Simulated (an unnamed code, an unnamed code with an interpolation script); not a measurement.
Planning a run of the unnamed code on NH4Br (P4/nmm). The input:

```yaml
crystal:
  lattice:
    - [5.826, 0.0, 0.0]
    - [0.0, 5.826, 0.0]
    - [0.0, 0.0, 4.136]
  atoms:
    - { symbol: H, position: [0.0, 0.147, 0.147] }
    - { symbol: H, position: [0.353, 0.5, 0.147] }
    - { symbol: H, position: [0.0, 0.853, 0.147] }
    - { symbol: H, position: [0.647, 0.5, 0.147] }
    - { symbol: H, position: [0.5, 0.353, 0.853] }
    - { symbol: H, position: [0.853, 0.0, 0.853] }
    - { symbol: H, position: [0.5, 0.647, 0.853] }
    - { symbol: H, position: [0.147, 0.0, 0.853] }
    - { symbol: Br, position: [0.0, 0.5, 0.47] }
    - { symbol: Br, position: [0.5, 0.0, 0.53] }
    - { symbol: "N", position: [0.0, 0.0, 0.0] }
    - { symbol: "N", position: [0.5, 0.5, 0.0] }
kpoints:
  mp_grid: { grid: [4, 4, 4] }
hamiltonian:
  xc: lda
  pseudopotentials: { kind: paw, paw: { folder: soft_1 }, xc_functional: pbe }
scf:
  occupations: { method: fixed }
gw:
  n_empty_bands: 272
  ecut_chi: 90
  qp_bands: [v12, c4]
  screening: { model: contour_deformation }
```

```sh
dft run input.yaml --threads 2 --pin off --max-ram 92160MiB --backend cuda --events-out ev --progress --plain --runs-dir out --devices 1 --max-vram 13GiB
```

How long will it take on 1 × NVIDIA H100 80GB HBM3 (shared by 6 runs) with 2 threads of AMD EPYC 7R13 (Zen 3), shared host, and how much memory?

It took 48 s; on shared hardware allow 24 s to 97 s. Peak host memory was 1.4 GiB. The sizes that set the cost: 2729 plane waves a state, 18 irreducible k points, 288 bands summed, 283 plane waves in the screening and 7 SCF cycles.

The screening grows as filled bands × empty bands × pairs of k points, times the square of the screening basis for the matrix.

[Paths, hosts, dates, memory and timing lines, banners, echoed tables and standing remarks are left out of the program output.]

[Logs are printed without paths, hosts, clocks, repeated set-up lines and the standing remarks that a program may print on its own settings, such as how far it seeks lower states.]

[Runs of the session that timed out or met a known fault of the program may be left out.]

[Hosts, paths, dates, database ids (printed as entryN), source tags and the programs' standing remarks are cut or masked in the printed files.]
